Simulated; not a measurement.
# MgS (F-43m): H_i (bond centre, by S), q = +1

Wanted: the geometry of H_i (bond centre, by S) at charge +1 in MgS (F-43m), and the states that it brings. We take a cell of 54 host atoms with 1 H put in.

Main program and level: unnamed code; plane-wave PAW DFT, r2SCAN; relaxation and single points of a defect supercell at fixed charge in a uniform background.

## (1) Set-up

The cell holds 55 atoms: 27 Mg, 27 S and 1 H. Its edges and angles: a = 12.014 Å, b = 12.014 Å, c = 12.014 Å, α = 60.0°, β = 60.0°, γ = 60.0°. It derives from MgS (space group F-43m). Nearest the centre at fractional (0.375, 0.375, 0.542): H55 at 0.00 Å, Mg29 at 1.23 Å, S28 at 1.23 Å, S30 at 3.09 Å, S24 at 3.09 Å, S12 at 3.09 Å, Mg33 at 3.09 Å, Mg45 at 3.09 Å. The cell carries charge +1.

Known beforehand: the electronic dielectric constant, 4.14, and the static one, 6.73, computed on the host (DFPT, PBEsol, on the r2SCAN cell), and a cell off the functional's own equilibrium shifts the ionic part.

The cell's shortest repeat is 12.0 Å.

## (2) Geometry, r2SCAN

Each atom starts 0.05 Å or so off its site in a random direction: a symmetric start keeps its symmetry, and would miss off-centre moves and Jahn–Teller distortions. Forces are taken at one point at (¼, ¼, ¼). The cell holds 1 electron fewer than the neutral one, with a uniform background that keeps it neutral on the whole.

File qp1.relax/input.yaml:

```yaml
crystal:
  lattice:
    - [0.0, 8.49516063, 8.49516063]
    - [8.49516063, 0.0, 8.49516063]
    - [8.49516063, 8.49516063, 0.0]
  atoms:
    - { symbol: Mg, position: [0.0, 0.0, 0.0] }
    - { symbol: S, position: [0.08333333, 0.08333333, 0.08333333] }
    - { symbol: Mg, position: [0.0, 0.0, 0.33333333] }
    - { symbol: S, position: [0.08333333, 0.08333333, 0.41666667] }
    - { symbol: Mg, position: [0.0, 0.0, 0.66666667] }
    - { symbol: S, position: [0.08333333, 0.08333333, 0.75] }
    - { symbol: Mg, position: [0.0, 0.33333333, 0.0] }
    - { symbol: S, position: [0.08333333, 0.41666667, 0.08333333] }
    - { symbol: Mg, position: [0.0, 0.33333333, 0.33333333] }
    - { symbol: S, position: [0.08333333, 0.41666667, 0.41666667] }
    - { symbol: Mg, position: [0.0, 0.33333333, 0.66666667] }
    - { symbol: S, position: [0.08333333, 0.41666667, 0.75] }
    - { symbol: Mg, position: [0.0, 0.66666667, 0.0] }
    - { symbol: S, position: [0.08333333, 0.75, 0.08333333] }
    - { symbol: Mg, position: [0.0, 0.66666667, 0.33333333] }
    - { symbol: S, position: [0.08333333, 0.75, 0.41666667] }
    - { symbol: Mg, position: [0.0, 0.66666667, 0.66666667] }
    - { symbol: S, position: [0.08333333, 0.75, 0.75] }
    - { symbol: Mg, position: [0.33333333, 0.0, 0.0] }
    - { symbol: S, position: [0.41666667, 0.08333333, 0.08333333] }
    - { symbol: Mg, position: [0.33333333, 0.0, 0.33333333] }
    - { symbol: S, position: [0.41666667, 0.08333333, 0.41666667] }
    - { symbol: Mg, position: [0.33333333, 0.0, 0.66666667] }
    - { symbol: S, position: [0.41666667, 0.08333333, 0.75] }
    - { symbol: Mg, position: [0.33333333, 0.33333333, 0.0] }
    - { symbol: S, position: [0.41666667, 0.41666667, 0.08333333] }
    - { symbol: Mg, position: [0.33333333, 0.33333333, 0.33333333] }
    - { symbol: S, position: [0.41666667, 0.41666667, 0.41666667] }
    - { symbol: Mg, position: [0.33333333, 0.33333333, 0.66666667] }
    - { symbol: S, position: [0.41666667, 0.41666667, 0.75] }
    - { symbol: Mg, position: [0.33333333, 0.66666667, 0.0] }
    - { symbol: S, position: [0.41666667, 0.75, 0.08333333] }
    - { symbol: Mg, position: [0.33333333, 0.66666667, 0.33333333] }
    - { symbol: S, position: [0.41666667, 0.75, 0.41666667] }
    - { symbol: Mg, position: [0.33333333, 0.66666667, 0.66666667] }
    - { symbol: S, position: [0.41666667, 0.75, 0.75] }
    - { symbol: Mg, position: [0.66666667, 0.0, 0.0] }
    - { symbol: S, position: [0.75, 0.08333333, 0.08333333] }
    - { symbol: Mg, position: [0.66666667, 0.0, 0.33333333] }
    - { symbol: S, position: [0.75, 0.08333333, 0.41666667] }
    - { symbol: Mg, position: [0.66666667, 0.0, 0.66666667] }
    - { symbol: S, position: [0.75, 0.08333333, 0.75] }
    - { symbol: Mg, position: [0.66666667, 0.33333333, 0.0] }
    - { symbol: S, position: [0.75, 0.41666667, 0.08333333] }
    - { symbol: Mg, position: [0.66666667, 0.33333333, 0.33333333] }
    - { symbol: S, position: [0.75, 0.41666667, 0.41666667] }
    - { symbol: Mg, position: [0.66666667, 0.33333333, 0.66666667] }
    - { symbol: S, position: [0.75, 0.41666667, 0.75] }
    - { symbol: Mg, position: [0.66666667, 0.66666667, 0.0] }
    - { symbol: S, position: [0.75, 0.75, 0.08333333] }
    - { symbol: Mg, position: [0.66666667, 0.66666667, 0.33333333] }
    - { symbol: S, position: [0.75, 0.75, 0.41666667] }
    - { symbol: Mg, position: [0.66666667, 0.66666667, 0.66666667] }
    - { symbol: S, position: [0.75, 0.75, 0.75] }
    - { symbol: H, position: [0.375, 0.375, 0.541667] }
  host:
    repeats: [3, 3, 3]
    atoms:
      - { symbol: Mg, position: [0.0, 0.0, 0.0] }
      - { symbol: S, position: [0.25, 0.25, 0.25] }
total_charge: 1
basis:
  ecutwfc: 500
  xc_grid: 2
hamiltonian:
  xc: r2scan
  pseudopotentials: { kind: paw, paw: { folder: soft_1 } }
kpoints:
  mp_grid: { grid: [1, 1, 1], shift: [0.25, 0.25, 0.25] }
scf:
  occupations: { method: fixed }
  max_iter: 60
output:
  forces: true
  charged_corrections:
    epsilon: 4.14
    static_epsilon: 6.73
    defect_position: [0.375, 0.375, 0.541667]
relax:
  f_tol: 0.02
  max_steps: 80
  random_displacement: { amplitude: 0.05, seed: 7707 }
checkpoint:
  write: "../qp1.relax.run"
  compress: false
  write_wavefunctions: true
  write_every: 100000
```

Launch:

```
dft run input.yaml --threads 8 --pin off --max-ram 15073MiB --backend cpu --events-out ev --progress --plain --runs-dir out
```

Numbers of over 12 decimals in the logs are rounded to 6 here.

What it wrote:

```text
[... repeated set-up lines and file paths are left out, and long positions are rounded to six places ...]
Engine: dft, x86_64-unknown-linux-gnu
Pseudopotentials: kind: paw
Pseudopotential: Mg, paw, valence charge 10, recommended cutoff 500 eV (meta_gga), soft_1/Mg.paw
Pseudopotential: S, paw, valence charge 6, recommended cutoff 500 eV (meta_gga), soft_1/S.paw
Pseudopotential: H, paw, valence charge 1, recommended cutoff 500 eV (meta_gga), soft_1/H.paw
Functional definition: r2SCAN
  parameter k0 = 0.174
  parameter k1 = 0.065
  parameter a1 = 4.9479
  exchange = r2scan_x(k0 = k0, k1 = k1, a1 = a1)
  correlation = r2scan_c
Crystal: 55 atoms, lattice volume = 1226.153 Å³
Basis set: ecut = 500 eV, 30923 PW (Γ), exchange–correlation on 180×180×180 points (8 copies of the dense FFT grid, shifted against one another)
Bands: 271, of which v1, the nominal top of the filled ones, is band 216 counted from 1 (215 counted from 0)
Symmetry: 1 space group operations
k-points: 1
Non-local potential: Mg, projectors of the file, l = 0: 3, l = 1: 2, l = 2: 1
Non-local potential: S, projectors of the file, l = 0: 2, l = 1: 2, l = 2: 1
Non-local potential: H, projectors of the file, l = 0: 2, l = 1: 1
PAW form: soft (Blöchl's): semilocal exchange-correlation on the pseudo side does not see the compensation charge
PAW frozen core: Mg, regenerated for the run's functional (the file was generated under x = pbe(κ = 0.804, μ = 0.219515), c = pbe(β = 0.066725))
PAW frozen core: S, regenerated for the run's functional (the file was generated under x = pbe(κ = 0.804, μ = 0.219515), c = pbe(β = 0.066725))
PAW one-centre angular grid: Mg, 302 points (default); XC on 224 Gauss nodes
PAW one-centre angular grid: S, 302 points (default); XC on 160 Gauss nodes
PAW one-centre angular grid: H, 302 points (default); XC on 160 Gauss nodes
Initial density: superposition of atomic densities (chi_scale 0.1, normalization cell, long waves kept (reshape's long-wave potential 0.03 eV rms))
Initial wavefunctions: pseudopotential atomic-orbital guess
Functional: x = r2scan, c = r2scan; τ floored in thin density (d = 2e-4 eV/Å³)
SCF iter   1: F=—  HF=-76571.423269 eV  |F-HF|=—  |Δ(HF+E_count)|=         —  Δρ=4.55e-2  dr2=2.29e1  dr2_τ=4.84e-1  ethr=3.10e-3  ⟨swp⟩=5.0  Hψ=890  notcnv=0  defer=50
preconditioner: auto → Resta (q_TF=auto, 2.293 Å⁻¹)  ε∞=3.1  [insulator: Δε(μ)=4.344 eV  Ē_g=10.829 eV  n_scr=258 (ndim 8)  ℏωp=15.6 eV  f_vac=0.000  ε∞_Penn≈3.1]
SCF iter   2: F=—  HF=-76570.513310 eV  |F-HF|=—  |Δ(HF+E_count)|=   9.10e-1  Δρ=2.28e-2  dr2=6.48e0  dr2_τ=1.24e-1  ethr=3.10e-3  ⟨swp⟩=4.0  Hψ=513  notcnv=0  defer=53
SCF iter   3: F=—  HF=-76572.182469 eV  |F-HF|=—  |Δ(HF+E_count)|=    1.67e0  Δρ=4.27e-3  dr2=3.04e-1  dr2_τ=5.34e-3  ethr=1.50e-3  ⟨swp⟩=3.0  Hψ=378  notcnv=0  defer=53
SCF iter   4: F=—  HF=-76572.295716 eV  |F-HF|=—  |Δ(HF+E_count)|=   1.13e-1  Δρ=9.96e-4  dr2=9.63e-3  dr2_τ=1.94e-4  ethr=7.05e-5  ⟨swp⟩=4.0  Hψ=401  notcnv=0  defer=53
SCF iter   5: F=—  HF=-76572.301900 eV  |F-HF|=—  |Δ(HF+E_count)|=   6.18e-3  Δρ=2.06e-4  dr2=4.05e-4  dr2_τ=3.00e-5  ethr=2.23e-6  ⟨swp⟩=2.0  Hψ=425  notcnv=0  defer=53
SCF iter   6: F=—  HF=-76572.301910 eV  |F-HF|=—  |Δ(HF+E_count)|=   1.07e-5  Δρ=5.32e-5  dr2=3.13e-5  dr2_τ=1.49e-6  ethr=9.38e-8  ⟨swp⟩=2.0  Hψ=434  notcnv=0  defer=53
SCF iter   7: F=-76572.301927 eV  HF=-76572.301926 eV  |F-HF|=8.36e-7  |Δ(HF+E_count)|=   1.58e-5  Δρ=9.79e-6  dr2=1.62e-6  dr2_τ=5.08e-8  ethr=2.31e-9  ⟨swp⟩=5.0  Hψ=934  notcnv=0
SCF 1 converged in 7 iterations: F = -76572.301927 eV  dr2 = 1.62e-6
  greatest PAW one-centre occupation: 1.000 electrons in one spin orbital (limit 2), on the Mg atom at site 0 (counted from 0), in its partial waves of l = 0
relax step   1: F+E_penalty+E_count = -76572.30192681 eV  Δ(F+E_penalty+E_count) = +0.000e0 eV  max|allowed force component| = 8.563e0 eV/Å  Δτ_max = 0.0000 Å  (7 SCF iters, dr2 threshold 1.00e-5 eV, accepted)
[... the SCF cycles and remarks between the steps are left out from here to the last step ...]
relax step   2: F+E_penalty+E_count = -76574.92886149 eV  Δ(F+E_penalty+E_count) = -2.627e0 eV  max|allowed force component| = 4.732e0 eV/Å  Δτ_max = 0.1942 Å  (6 SCF iters, dr2 threshold 1.00e-4 eV, accepted)
relax step   3: F+E_penalty+E_count = -76576.14460856 eV  Δ(F+E_penalty+E_count) = -1.216e0 eV  max|allowed force component| = 3.137e0 eV/Å  Δτ_max = 0.2000 Å  (5 SCF iters, dr2 threshold 1.00e-4 eV, accepted)
relax step   4: F+E_penalty+E_count = -76576.78334940 eV  Δ(F+E_penalty+E_count) = -6.387e-1 eV  max|allowed force component| = 1.653e0 eV/Å  Δτ_max = 0.1949 Å  (5 SCF iters, dr2 threshold 1.00e-4 eV, accepted)
relax step   5: F+E_penalty+E_count = -76577.06128833 eV  Δ(F+E_penalty+E_count) = -2.779e-1 eV  max|allowed force component| = 6.071e-1 eV/Å  Δτ_max = 0.2000 Å  (5 SCF iters, dr2 threshold 1.00e-4 eV, accepted)
relax step   6: F+E_penalty+E_count = -76577.13451442 eV  Δ(F+E_penalty+E_count) = -7.323e-2 eV  max|allowed force component| = 2.089e-1 eV/Å  Δτ_max = 0.2000 Å  (5 SCF iters, dr2 threshold 4.97e-5 eV, accepted)
relax step   7: F+E_penalty+E_count = -76577.13852108 eV  Δ(F+E_penalty+E_count) = -4.007e-3 eV  max|allowed force component| = 1.785e-1 eV/Å  Δτ_max = 0.0821 Å  (5 SCF iters, dr2 threshold 5.17e-6 eV, accepted)
relax step   8: F+E_penalty+E_count = -76577.14822523 eV  Δ(F+E_penalty+E_count) = -9.704e-3 eV  max|allowed force component| = 2.408e-2 eV/Å  Δτ_max = 0.0291 Å  (5 SCF iters, dr2 threshold 3.77e-6 eV, accepted)
SCF iter   1: F=—  HF=-76577.147184 eV  |F-HF|=—  |Δ(HF+E_count)|=         —  Δρ=3.40e-4  dr2=7.48e-4  dr2_τ=2.01e-3  ethr=2.63e-6  ⟨swp⟩=6.0  Hψ=630  notcnv=0  defer=53
SCF iter   2: F=—  HF=-76577.148059 eV  |F-HF|=—  |Δ(HF+E_count)|=   8.75e-4  Δρ=1.90e-4  dr2=2.22e-4  dr2_τ=1.49e-5  ethr=1.73e-7  ⟨swp⟩=2.0  Hψ=502  notcnv=0  defer=53
SCF iter   3: F=—  HF=-76577.148179 eV  |F-HF|=—  |Δ(HF+E_count)|=   1.20e-4  Δρ=2.11e-5  dr2=4.31e-6  dr2_τ=4.42e-7  ethr=5.15e-8  ⟨swp⟩=2.0  Hψ=428  notcnv=0  defer=53
SCF iter   4: F=—  HF=-76577.148713 eV  |F-HF|=—  |Δ(HF+E_count)|=   5.34e-4  Δρ=7.19e-6  dr2=6.37e-7  dr2_τ=1.84e-8  ethr=9.98e-10  ⟨swp⟩=2.0  Hψ=433  notcnv=0  defer=50
SCF iter   5: F=-76577.148714 eV  HF=-76577.148714 eV  |F-HF|=1.11e-8  |Δ(HF+E_count)|=   5.80e-7  Δρ=1.44e-6  dr2=2.82e-8  dr2_τ=2.53e-9  ethr=2.31e-11  ⟨swp⟩=5.0  Hψ=948  notcnv=0
SCF 9 converged in 5 iterations: F = -76577.148714 eV  dr2 = 2.82e-8
relax step   9: F+E_penalty+E_count = -76577.14871390 eV  Δ(F+E_penalty+E_count) = -4.887e-4 eV  max|allowed force component| = 1.202e-2 eV/Å  Δτ_max = 0.0094 Å  (5 SCF iters, accepted)
NSCF: frozen V_eff on 1 k-points
the band table was solved once a step of the walk had ended and its energy, with any forces and stress, was formed, with the checks that follow a solve (1320 applications of the Hamiltonian). They found nothing against the state; [...]
iter 1 solved again at ethr=6.56e-12 eV; its pass at ethr=3.10e-3 eV (dr2=2.83e-8 eV) is discarded
SCF iter   1: F=—  HF=-76577.148714 eV  |F-HF|=—  |Δ(HF+E_count)|=         —  Δρ=1.43e-6  dr2=2.82e-8  dr2_τ=2.52e-9  ethr=6.56e-12  ⟨swp⟩=1.0  Hψ=753  notcnv=0
SCF iter   2: F=-76577.148714 eV  HF=-76577.148714 eV  |F-HF|=6.20e-9  |Δ(HF+E_count)|=   1.00e-8  Δρ=8.49e-7  dr2=1.05e-8  dr2_τ=1.36e-10  ethr=6.54e-12  ⟨swp⟩=3.0  Hψ=599  notcnv=0
SCF 10 converged in 2 iterations: F = -76577.148714 eV  dr2 = 1.05e-8
NSCF: frozen V_eff on 1 k-points
the band table was solved once a step of the walk had ended and its energy, with any forces and stress, was formed, with the checks that follow a solve (905 applications of the Hamiltonian). They found nothing against the state; [...]
SCF converged after 2 iterations
Free energy (F): -76577.148714 eV
Harris-Foulkes:  -76577.148714 eV  (|F-HF|=6.20e-9)
Internal energy: -76577.148714 eV  (E = F + TS)
E sigma→0 (E₀):  -76577.148714 eV
Fermi energy:    2.851626 eV
--- Per-component energies (eV) ---
  E_band       = -10467.751864
  E_kinetic    = 4781.867399
  E_local      = -53646.244414  (includes V_loc(G=0)·N_el)
  E_nonlocal   = 6190.367012
  E_hartree    = 18659.532965
  E_xc         = -2974.892598
  E_vxc        = -3420.550144  (∫ρ·V_xc dr)
  E_paw        = -24893.679283  (= ΣΔE_a)
  E_vpaw       = -1870.739706  (= ΣTr[D̂ρ^β])
  E_aug_tail   = -0.000617  (compensation charges beyond the density's cutoff)
  E_vtau       = 178.482688  (kinetic-family band-sum trace: ∫τ·v_τ [+ j·A + Jᵃ·Aᵃ] dr)
  E_ewald      = -24690.427860
  E_core_change = -3.671319  (= ΣΔE_core)
  E_smearing   = -0.000000  (= −TS)
  E_closure    = -0.000000  (closes the sum)
  E_deformation_potential = 10.470152  (in the stress; not in F)
  Σ components = -76577.148714   (vs F -76577.148714, Δ=0.00e0)
--- Forces (eV/Å), atoms counted from 1 ---
  atom   1  Mg     0.00065809     0.00004097    -0.00141314
  atom   2  S     -0.00076054    -0.00098199    -0.00085596
  [... 9 atoms left out ...]
  atom  12  S      0.00035473     0.00163185    -0.00146748
  [... 11 atoms left out ...]
  atom  24  S     -0.00036667     0.00089477    -0.00137123
  [... 2 atoms left out ...]
  atom  27  Mg     0.00144244     0.00063021     0.00352087
  atom  28  S     -0.01205615    -0.01145784     0.00322030
  atom  29  Mg    -0.00128353    -0.00204740    -0.00023706
  atom  30  S      0.00380975     0.00307351    -0.00006349
  [... 2 atoms left out ...]
  atom  33  Mg    -0.00166982     0.00005249    -0.00158233
  [... 11 atoms left out ...]
  atom  45  Mg    -0.00070392    -0.00379677    -0.00088422
  [... 1 atom left out ...]
  atom  47  Mg     0.00167495    -0.00286636    -0.00110951
  [... 7 atoms left out ...]
  atom  55  H      0.01088980     0.01122948    -0.00436570
  max |Σ_I F_I| component: 1.57e-2 eV/Å
--- Charged-cell corrections in eV (Makov–Payne, q = +1.000 e, ε = 6.730) ---
  F (periodic)     = -76577.148714  (uncorrected; the corrections below are reported, never added to it)
  E_corr1          = +0.288690  (monopole, q²α_M/2εL)
  F Makov-Payne    = -76576.860024  (F + E_corr1; no measured alignment; for a localised charge, not one spread in a band: unchecked)
  no potential alignment in this run, which stands beside a crystal: run the host's input off dft write-host-input, and read the two finished runs by dft place-levels (neither reads a slab, a wire or a sheet, whose cell leaves a vacuum)
--- Band table (eV) ---
  k-point 0: bands = ["-74.2765", "-74.0258", "-73.7823", "-73.7819", [... 263 left out ...] "11.1145", "11.1210", "11.1621", "11.2373"]
--- Relaxed structure (9 steps of the walk, 9 accepted, 0 SCFs on fresh bases) ---
  F+E_penalty+E_count = -76577.14871390 eV   max|allowed force component| = 1.202e-2 eV/Å
  atoms:
    - { symbol: Mg, position: [-0.001449, -0.000861, 0.001120] }
    - { symbol: S, position: [0.083934, 0.084399, 0.081646] }
    [... 9 atoms left out ...]
    - { symbol: S, position: [0.074387, 0.418326, 0.751782] }
    [... 11 atoms left out ...]
    - { symbol: S, position: [0.417852, 0.074901, 0.751778] }
    [... 2 atoms left out ...]
    - { symbol: Mg, position: [0.324809, 0.325337, 0.338534] }
    - { symbol: S, position: [0.430677, 0.431147, 0.391464] }
    - { symbol: Mg, position: [0.307954, 0.308448, 0.726568] }
    - { symbol: S, position: [0.414745, 0.415268, 0.749601] }
    [... 2 atoms left out ...]
    - { symbol: Mg, position: [0.328469, 0.687655, 0.322681] }
    [... 11 atoms left out ...]
    - { symbol: Mg, position: [0.687201, 0.328908, 0.322780] }
    [... 1 atom left out ...]
    - { symbol: Mg, position: [0.667283, 0.329931, 0.666809] }
    [... 7 atoms left out ...]
    - { symbol: H, position: [0.420160, 0.420867, 0.513331] }
```

Run time: 99 s. Hardware: 8 threads of Intel Xeon Platinum 8375C at 2.90GHz (Ice Lake), shared host; peak memory 3 GiB.

Relaxation path:

```tsv
step	energy less that of the first step (eV)	largest force component (eV/Å)
1	0.0000	8.5628
2	-2.6269	4.7322
3	-3.8427	3.1371
4	-4.4814	1.6534
5	-4.7594	0.6071
6	-4.8326	0.2089
7	-4.8366	0.1785
8	-4.8463	0.0241
9	-4.8468	0.0120
```

The atoms that moved most (Å, from the sites as typed, ahead of the random displacement, the mean shift of all atoms taken out):

```tsv
atom	dx	dy	dz	length
H55	0.146	0.144	0.774	0.801
Mg29	0.294	0.294	-0.426	0.596
S28	-0.094	-0.094	0.243	0.277
Mg45	-0.131	0.086	0.138	0.208
Mg33	0.085	-0.131	0.138	0.208
Mg27	-0.027	-0.027	-0.139	0.145
S12	0.026	-0.060	-0.061	0.089
S24	-0.060	0.026	-0.061	0.089
```

The largest force component ends at 0.0120 eV/Å, within the tolerance of 0.02 eV/Å. The energy fell by 4.85 eV, counted from the randomly displaced start.

Neighbours of H55 at the end:

```tsv
atom	distance (Å)
S28	1.351
Mg29	2.261
S30	2.774
Mg33	2.896
Mg45	2.897
S34	3.514
S46	3.516
Mg27	3.629
S12	3.688
```

(Continued in part 2 of 2.)

[Logs are printed without paths, hosts, clocks, repeated set-up lines and the standing remarks that a program may print on its own settings, such as how far it seeks lower states.]

[Hosts, paths, dates, database ids (printed as entryN), source tags and the programs' standing remarks are cut or masked in the printed files.]

[A defect's name tells the site on which it was built; relaxed atoms can leave that site.]

[For some hosts the program warned that the k-mesh of the response run may be too coarse for force constants and the static dielectric constant; such warnings are not shown here.]
